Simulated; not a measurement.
# Monolayer T-NiO2: surface electronic structure, part 3 of 4

Wanted: the bands by layer, the work function or ionisation potential, and valence spectra of monolayer T-NiO2.

DFT, PBEsol+U, plane-wave PAW, default files, scalar-relativistic.

So far, gap on the k-mesh (eV): step 3 (relaxing the atoms) 1.96.

### 4. Layer-resolved bands, DOS and potential (continued)

A(k,E), total, spin up over k along the path and E. Zero: valence-band maximum.

Ten even steps from '_' (0.02 eV⁻¹) to '@' (4.61 eV⁻¹), each cell a mean:
```
____________________________________________________________
____________________________________________________________
______________________......________________________________
______________::--==****++****==--------------------..______
************++==----__________::::____..::--------==++******
____________....________________..------..__________________
____________________________________________________________
____________________________________________________________
____________....____________________________________________
______::------==%%@@@@######@@@@@@++----..__________________
__::--..__::****::..--**##**--....==**==----::......::....__
**==----==++..____--::______::--..____==**----++**++++++****
......--::____::--______________::----::::++**++::________..
::--::....----..______________________..::----::----::::----
--==++==::__________________________________..::--++%%++==--
##++::------::::::--++********==..________::------==++######
__..------....::==--..______..--****++--==--------..________
----------==**==__________________..++%%%%@@####++----------
________..--::::--::__________..----::--::______::--..______
____..----::------==**********++----::______________::--..__
****++--::------====----------====--::__________________==**
____......__________________________..----..________::--..__
```
Columns: k along the path (Å⁻¹) from 0 to 3.58; rows upwards: E (eV) from -6.71 to 4.69.

A(k,E), total, spin dn over k along the path and E. Zero: valence-band maximum.

Ten even steps from '0' (0.02 eV⁻¹) to '9' (4.61 eV⁻¹), each cell a mean:
```
000000000000000000000000000000
000000000000000000000000000000
000000000001110000000000000000
000000023466566433333333331000
666666543300000220012333345666
000000110000000013331000000000
000000000000000000000000000000
000000000000000000000000000000
000000110000000000000000000000
000233348997779995331000000000
023102662136763114643321112110
643345100320002310046335655566
111320023000000023322565200001
232113310000000000012332332233
345420000000000000000012358543
752333222356666410000233345777
013331124310001366534333310000
333334640000000001588977533333
000013223200000133232000231000
001332333466666533200000002310
665323334433333443200000000046
001110000000000000133100002310
```
Columns: k along the path (Å⁻¹) from 0 to 3.58; rows upwards: E (eV) from -6.71 to 4.69.

A(k,E), top over k along the path and E. Zero: valence-band maximum.

Ten even steps from '0' (0.00 eV⁻¹) to '9' (0.62 eV⁻¹), each cell a mean:
```
000000000000000000000000000000
000000000000000000000000000000
000000000000000000000000000000
000000000111111100000011110000
333332211000000010001222222333
000000000000000001110000000000
000000000000000000000000000000
000000000000000000000000000000
000000111000000001000000000000
000233348984347985441000000000
023102441138994113423431112110
643343000220001210023235655556
001110011000000011111332100000
111001100000000000000000111111
121000000000000000000000012211
211111000000000000000000011212
001100000000000001100022200000
111110100000000000022321111111
000001000000000000111000000000
000011121000000012100000000000
111000011222222211000000000011
000000000000000000000000000000
```
Columns: k along the path (Å⁻¹) from 0 to 3.58; rows upwards: E (eV) from -6.71 to 4.69.

A(k,E), middle over k along the path and E. Zero: valence-band maximum.

Ten even steps from '0' (0.0 eV⁻¹) to '9' (7.6 eV⁻¹), each cell a mean:
```
000000000000000000000000000000
000000000000000000000000000000
000000000001110000000000000000
000000023466666433333333331000
666676643300000331012333345666
000000110000000013331000000000
000000000000000000000000000000
000000000000000000000000000000
000000010000000000000000000000
000222237887778885321000000000
023102552125553114632210011110
542245100220001310035324554455
111320022000000023322455200001
232113310000000000012333332232
356430000000000000000012368543
862333323467777510000244455778
013432124410001367634333310000
333334650000000001599987643333
000013234210000243332100231000
001333333477877533200000002310
765323345433333443200000000057
001111000000000000133100002310
```
Columns: k along the path (Å⁻¹) from 0 to 3.58; rows upwards: E (eV) from -6.71 to 4.69.

Peaks of A(k,E) at the labelled points: for each region the eleven nearest the zero at most, each over 6 % of that point's highest, and the highest may be left out; weight and spread sum the levels within three half widths or 0.3 eV, so near peaks share levels. Peaks of the spectral function, the first 40 of 63 rows:

```
point  weight on  E (eV)  A (1/eV)  weight near the peak  rms spread of levels (eV)
    K      total   -5.97     15.97                     4                          0
    K      total   -4.53     8.122                     2                          0
    K      total   -3.47     8.848                     2                          0
    K      total   -3.11     16.27                     4                          0
    K      total   -2.09     8.213                     2                          0
    K      total   -1.19     16.02                     4                          0
    K      total    2.37     15.69                     4                          0
    K        top   -5.97      0.27                 0.067                          0
    K        top   -4.53     0.218                 0.054                          0
    K        top   -3.11     0.499                 0.125                          0
    K        top   -2.09      0.31                 0.075                          0
    K        top   -1.19     0.998                  0.25                          0
    K        top    2.37     0.544                 0.139                          0
    K     middle   -5.97     14.48                 3.627                          0
    K     middle   -4.53     6.898                 1.697                          0
    K     middle   -3.47     8.518                 1.951                          0
    K     middle   -3.11     13.88                 3.402                          0
    K     middle   -2.09     6.486                 1.578                          0
    K     middle   -1.19     11.72                 2.921                          0
    K     middle    2.37      13.4                 3.416                          0
    Γ      total   -6.13       8.1                     2                          0
    Γ      total   -5.43     15.98                     4                          0
    Γ      total   -3.43     15.75                     4                          0
    Γ      total   -0.71     11.32                     4                      0.056
    Γ      total   -0.65      11.5                     4                      0.056
    Γ      total   -0.23     16.44                     4                          0
    Γ      total    3.09     15.87                     4                          0
    Γ        top   -6.13     0.439                 0.111                          0
    Γ        top   -0.63     1.238                 0.408                      0.054
    Γ        top   -0.23     0.406                 0.088                          0
    Γ        top    3.09     0.253                 0.064                          0
    Γ     middle   -6.13     6.321                  1.55                          0
    Γ     middle   -5.43     15.42                 3.865                          0
    Γ     middle   -3.43     15.32                 3.895                          0
    Γ     middle   -0.73      7.58                 2.535                      0.056
    Γ     middle   -0.23     13.63                 3.342                          0
    Γ     middle    3.09     14.11                 3.556                          0
    M      total   -4.43     11.86                     4                      0.049
    M      total   -3.97     8.533                     2                          0
    M      total   -3.23     8.238                     2                          0
```

The DOS has structure finer than the step of the table below, so its rows give means over 2 eV, whole bins alone (the curve runs from -20.7 to 11.8 eV). Peaks (eV: height): total -16.6: 5.33, -4.4: 4.89, -3.6: 4.42, 2.4: 5.41; O 2p -2.2: 1.68, -1.3: 2.90, -0.3: 3.28, 2.4: 2.96; Ni 3d -5.3: 1.54, -4.5: 3.30, -3.6: 2.77, 2.4: 2.28; O 2s -16.6: 4.85; Ni 4s -18.6: 0.173, -4.4: 0.113, 9.8: 0.103, 11.4: 0.156.

* holds the states left over by the projection beside any projected weight of its own. The DOS by E, zero at the valence-band maximum; means over each step; values in states/eV/cell:

```
E (eV)   total     O 2p   Ni 3d    O 2s    Ni 4s   Ni 4p*
   -18   0.756   0.0278  0.0144   0.584    0.127  0.00194
   -16    1.24   0.0139  0.0851    1.13  0.00697  0.00203
   -14       0        0       0       0        0        0
   -12       0        0       0       0        0        0
   -10       0        0       0       0        0        0
    -8  0.0343   0.0136  0.0186  5.3e-4  0.00148   1.7e-4
    -6    1.83    0.638    1.13  0.0295   0.0187   0.0112
    -4    3.15     1.12    1.93  0.0389   0.0361   0.0160
    -2    2.33     1.44   0.755  0.0618   0.0428   0.0245
     0    1.66     1.42   0.220  0.0128  0.00122   0.0151
     2    1.86     1.03   0.778  0.0383   7.8e-4   0.0108
     4   0.140   0.0857  0.0536  1.5e-4   2.4e-5   4.5e-4
     6       0        0       0       0        0        0
     8   0.163  0.00255  3.9e-5  0.0103   0.0254    0.124
    10   0.932   0.0104  4.4e-4  0.0232   0.0800    0.818
```

Sums over each group's atoms; a table of it gives point samples, which can step over narrow peaks. DOS of the group against E, zero at the valence-band maximum; values in states/eV:

```
E (eV)  layer 2: Ni 3d  layer 1: O 2p  layer 3: O 2p  layer 2: Ni 4s  layer 1: O 2s  layer 3: O 2s
   -20               0              0              0               0              0              0
   -18         0.00706         0.0136         0.0136           0.150          0.250          0.250
   -16          9.1e-5         2.2e-6         2.2e-6               0        0.00125        0.00125
   -14               0              0              0               0              0              0
   -12               0              0              0               0              0              0
   -10               0              0              0               0              0              0
    -8               0              0              0               0              0              0
    -6            1.25          0.327          0.327         0.00406         0.0171         0.0171
    -4            1.55          0.630          0.630          0.0251         0.0213         0.0213
    -2           0.714          0.737          0.737          0.0584         0.0391         0.0391
     0          0.0681          0.851          0.851          2.9e-4        0.00343        0.00343
     2           0.697          0.385          0.385         0.00149         0.0278         0.0278
     4               0              0              0               0              0              0
     6               0              0              0               0              0              0
     8               0         4.6e-4         4.6e-4          0.0124        0.00286        0.00286
    10          4.2e-4        0.00504        0.00504          0.0751        0.00988        0.00988
```

Simulated valence spectra by photon energy, shown to 13 eV, since a deeper line would dwarf them at some energies; the 100 % can be that line's tail at the edge; this run's widths, added to any smearing of the DOS itself: Gaussian 0.3 eV, Lorentzian 0.2 eV plus 0.08 an eV of depth. Table of intensity by binding energy, zero at the valence-band maximum; values in % of the maximum within 13 eV:

```
binding energy (eV)  150 eV  1486.7 eV  5414.7 eV
               -1.0    2.71       2.44       3.21
               -0.5    5.21       4.08       5.00
                0.0    26.1       15.9       17.0
                0.5    51.2       36.1       38.0
                1.0    58.2       47.2       55.0
                1.5    52.8       47.5       61.9
                2.0    49.8       47.5       65.2
                2.5    52.5       51.6       65.6
                3.0    62.2       62.2       69.1
                3.5    92.1       91.9       92.9
                4.0    94.3       93.6       94.5
                4.5    98.2       98.3       97.8
                5.0    73.6       73.9       72.9
                5.5    63.2       63.8       63.8
                6.0    55.1       55.6       55.8
                6.5    42.1       42.6       45.1
                7.0    22.8       23.4       27.2
                7.5    9.90       10.5       13.2
                8.0    5.35       6.01       8.50
                8.5    3.56       4.30       6.94
                9.0    2.65       3.49       6.40
                9.5    2.13       3.08       6.36
               10.0    1.80       2.90       6.64
               10.5    1.60       2.87       7.20
               11.0    1.48       2.98       8.05
               11.5    1.44       3.22       9.25
               12.0    1.45       3.62       10.9
               12.5    1.54       4.23       13.2
```

Maxima picked by a test of local sharpness, so broad peaks and shoulders can be missing; peaks within 0.45 eV of a curve's cut are left out. Valence peaks, by row:

```
photon energy (eV)  binding energy (eV)  height (% of the maximum within 13 eV)  main shell  its share (%)
               150                16.71                                   24.32        O 2s           84.2
               150                4.408                                     100       Ni 3d          87.43
               150                3.708                                   96.96       Ni 3d          85.16
               150                2.308                                   53.03       Ni 3d          72.51
               150                1.208                                   60.67       Ni 3d          56.35
              1487                16.76                                   92.97        O 2s          94.62
              1487                4.408                                     100       Ni 3d          91.54
              1487                3.708                                   96.45       Ni 3d          89.63
              1487                1.258                                   51.73       Ni 3d           69.7
              5415                16.76                                   318.6        O 2s          95.58
              5415                4.358                                     100       Ni 3d          73.65
              5415                3.708                                   97.09       Ni 3d          71.92
              5415                2.208                                   68.22       Ni 3d          46.24
              5415                1.308                                   64.29       Ni 3d          45.26
```

From the valence-band maximum. Table of planar mean, electrostatic potential by z:

z (Å), planar mean, electrostatic potential (eV) and a bar from the least value:
```
      0.0        8.8 ##############################
      0.5        8.8 ##############################
      1.0        8.8 ##############################
      1.5        8.8 ##############################
      2.0        8.8 ##############################
      2.5        8.8 ##############################
      3.0        8.8 ##############################
      3.5        8.8 ##############################
      4.0        8.8 ##############################
      4.5        8.8 ##############################
      5.0        8.8 ##############################
      5.5        8.8 ##############################
      6.0        8.7 ##############################
      6.5        8.1 #############################
      7.0        2.7 ######################
      7.5       -6.3 ###########
      8.0      -12.3 ####
      8.5      -15.7 
      9.0      -10.9 ######
      9.5       -4.7 #############
     10.0        5.1 ##########################
     10.5        8.3 #############################
     11.0        8.7 ##############################
     11.5        8.8 ##############################
     12.0        8.8 ##############################
     12.5        8.8 ##############################
     13.0        8.8 ##############################
     13.5        8.8 ##############################
     14.0        8.8 ##############################
     14.5        8.8 ##############################
     15.0        8.8 ##############################
     15.5        8.8 ##############################
     16.0        8.8 ##############################
     16.5        8.8 ##############################
```

The intensity has structure finer than the step of the table below, so its rows give means over 1 eV, whole bins alone (the curve runs from -20.7 to 1.42 eV). Peaks (eV: height): O K -3.8: 46.4, -0.5: 99.8; O K, E along x -3.8: 60.4, -0.5: 75.9; O K, E along y -3.8: 60.4, -0.5: 75.9; O K, E along z -0.4: 148; Ni L-alpha -4.3: 100.0.

Shapes are the site's partial DOS without matrix elements, which overweights lines from ligand s bands. Table of intensity by emission energy less the core level's binding energy, zero at the valence-band maximum; means over each step; values in % of the unpolarised maximum:

```
emission energy less the core level's binding energy (eV)    O K  O K, E along x  O K, E along y  O K, E along z  Ni L-alpha
                                                      -20  0.224           0.131           0.131           0.411       0.572
                                                      -19  0.462           0.213           0.213           0.959       0.940
                                                      -18  0.841           0.381           0.381            1.76        1.87
                                                      -17  0.989           0.464           0.464            2.04        3.55
                                                      -16  0.582           0.319           0.319            1.11        3.00
                                                      -15  0.324           0.243           0.243           0.486        1.53
                                                      -14  0.279           0.254           0.254           0.329        1.11
                                                      -13  0.300           0.300           0.300           0.299        1.10
                                                      -12  0.361           0.379           0.379           0.323        1.28
                                                      -11  0.471           0.510           0.510           0.394        1.66
                                                      -10  0.673           0.741           0.741           0.538        2.38
                                                       -9   1.11            1.23            1.23           0.853        3.91
                                                       -8   2.58            2.93            2.93            1.88        8.55
                                                       -7   11.1            12.7            12.7            7.95        27.7
                                                       -6   23.1            24.3            24.3            20.9        57.8
                                                       -5   31.4            35.8            35.8            22.4        82.6
                                                       -4   44.3            57.1            57.1            18.7        97.4
                                                       -3   37.2            47.5            47.5            16.5        69.1
                                                       -2   52.2            57.7            57.7            41.4        45.0
                                                       -1   88.6            65.9            65.9             134        36.1
                                                        0   59.9            41.8            41.8            96.0        14.5
```

Shapes are the site's partial DOS without matrix elements, which overweights lines from ligand s bands. Emission peaks, by row:

```
          line  energy (eV)  height (%)
           O K       -3.808       46.43
           O K      -0.4582         100
O K, E along x       -3.808       60.53
O K, E along x       -2.108       61.39
O K, E along x      -0.4582       75.97
O K, E along y       -3.808       60.53
O K, E along y       -2.108       61.39
O K, E along y      -0.4582       75.97
O K, E along z       -5.458       24.22
O K, E along z      -0.4082       148.6
    Ni L-alpha       -4.308         100
```

Recipe: projected DOS times atomic cross section and asymmetry factor (unpolarised light, 90° from the beam), occupied states only, Fermi edge at 77 K, a Lorentzian width of 0.2 eV growing by 0.08 eV per eV of binding energy, and a resolution of 0.3 eV. Each atom is damped by exp[−depth/(λ cos θ)], θ = 60° from the normal, λ from the universal curve. Curves are cut 10 eV under the photon energy, above any shell that the free atom's threshold puts out of reach, or at the lower edge of the window: 20.7 eV at 150 eV, 20.7 eV at 1486.7 eV and 20.7 eV at 5414.7 eV. A star in tables and legends marks shells that hold the states left over by the projection (0.5 % of the filled ones), a stand-in for orbitals that the files don't project on. Matrix elements of the solid and inelastic losses aren't modelled, nor non-dipole terms, which matter above 3 keV.

Share of each shell in the spectrum's area (%), by photon energy:

```
shell  150 eV  1486.7 eV  5414.7 eV
 O 2s    12.4       39.6       67.9
 O 2p    19.2        5.1        2.2
Ni 4s     0.2        1.9        8.4
Ni 3d    68.3       53.2       21.3
```

Cross sections used, in Mb an electron:

```
shell  150 eV  1486.7 eV  5414.7 eV
 O 2s    0.15     9.4e-4     2.4e-5
 O 2p   0.098     6.3e-5     4.6e-7
Ni 4s   0.015     3.6e-4     2.4e-5
Ni 3d    0.45     6.8e-4     4.5e-6
```

Measured cost: 23 s on 2 threads of Arm Neoverse V1, shared host (SCF, states at listed k-points, fields at the nuclei and DOS, PBEsol+U, spin-polarised, NiO2, 3 atoms, k-mesh 18×18×1, cutoff 420 eV).

[end of part 3 of 4]

[Logs are printed without paths, hosts, clocks, repeated set-up lines and the standing remarks that a program may print on its own settings, such as how far it seeks lower states.]

[Hosts, paths, dates, database ids (printed as entryN), source tags and the programs' standing remarks are cut or masked in the printed files.]

[Maps of the electrostatic potential energy from the program leave out the sawtooth potential of an applied field or a dipole correction, so their vacuum need not be flat; work functions include it.]
